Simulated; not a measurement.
The crystal is BaIBr (Pnma).

```
Ba I Br
1.0
     8.81446    0.00000    0.00000
     0.00000    5.12429    0.00000
     0.00000    0.00000   10.19168
Ba I Br
4 4 4
Direct
  0.72882 0.25000 0.37514
  0.27118 0.75000 0.62486
  0.77118 0.75000 0.87514
  0.22882 0.25000 0.12486
  0.47161 0.25000 0.83178
  0.52839 0.75000 0.16822
  0.02839 0.75000 0.33178
  0.97161 0.25000 0.66822
  0.85647 0.25000 0.06669
  0.14353 0.75000 0.93331
  0.64353 0.75000 0.56669
  0.35647 0.25000 0.43331
```

The cell and positions are those that the Materials Project relaxed with its own functionals (PBE, PBE+U or r2SCAN), kept fixed. Spin-orbit coupling is left out unless a run names it.

Gaps computed with an electronic-structure code without a self-energy: r2SCAN 3.99 eV and r2SCAN+SOC 3.74 eV.

**Question.** Estimate the G0W0@r2SCAN gap with 2×4×2 mesh, 2956 empty bands, screening to 200 eV, hard PAW files.

About 5.64 eV: on its mesh the run moves the gap from 3.99 eV by +1.64 eV. Spin-orbit coupling is not in that value; its −0.26 eV at the r2SCAN level would bring it to about 5.38 eV. Bands and cutoff are finite, so the gap is not at the basis limit. The miss can reach some tenths of an eV and take either sign; the mesh is an error of its own. The many-body steps are scalar-relativistic: spin-orbit coupling is not in them.

Measured cost of the runs behind these results (BaIBr, 12 atoms), all on 1 × NVIDIA GB200 (shared by up to 2 runs) with 16 threads of Arm Neoverse V2, shared host:

| run | level | k-mesh | cutoff | empty bands | screening cutoff | frequencies | wall time |
| --- | --- | --- | --- | --- | --- | --- | --- |
| SCF and bands | r2SCAN | 4×4×2 | 500 eV | – | – | – | 3.2 s |
| G0W0 | r2SCAN | 2×4×2 | 680 eV | 2956 | 200 eV | contour deformation | 3.8 min |
| SCF and bands | r2SCAN, spin-orbit | 4×4×2 | 500 eV | – | – | – | 5.6 s |

[Paths, hosts, dates, memory and timing lines, banners, echoed tables and standing remarks are left out of the program output.]

[Logs are printed without paths, hosts, clocks, repeated set-up lines and the standing remarks that a program may print on its own settings, such as how far it seeks lower states.]

[Runs of the session that timed out or met a known fault of the program may be left out.]

[Cells called generated may have been cut or substituted from an entry of the Crystallography Open Database or the Materials Project.]

[Hosts, paths, dates, database ids (printed as entryN), source tags and the programs' standing remarks are cut or masked in the printed files.]
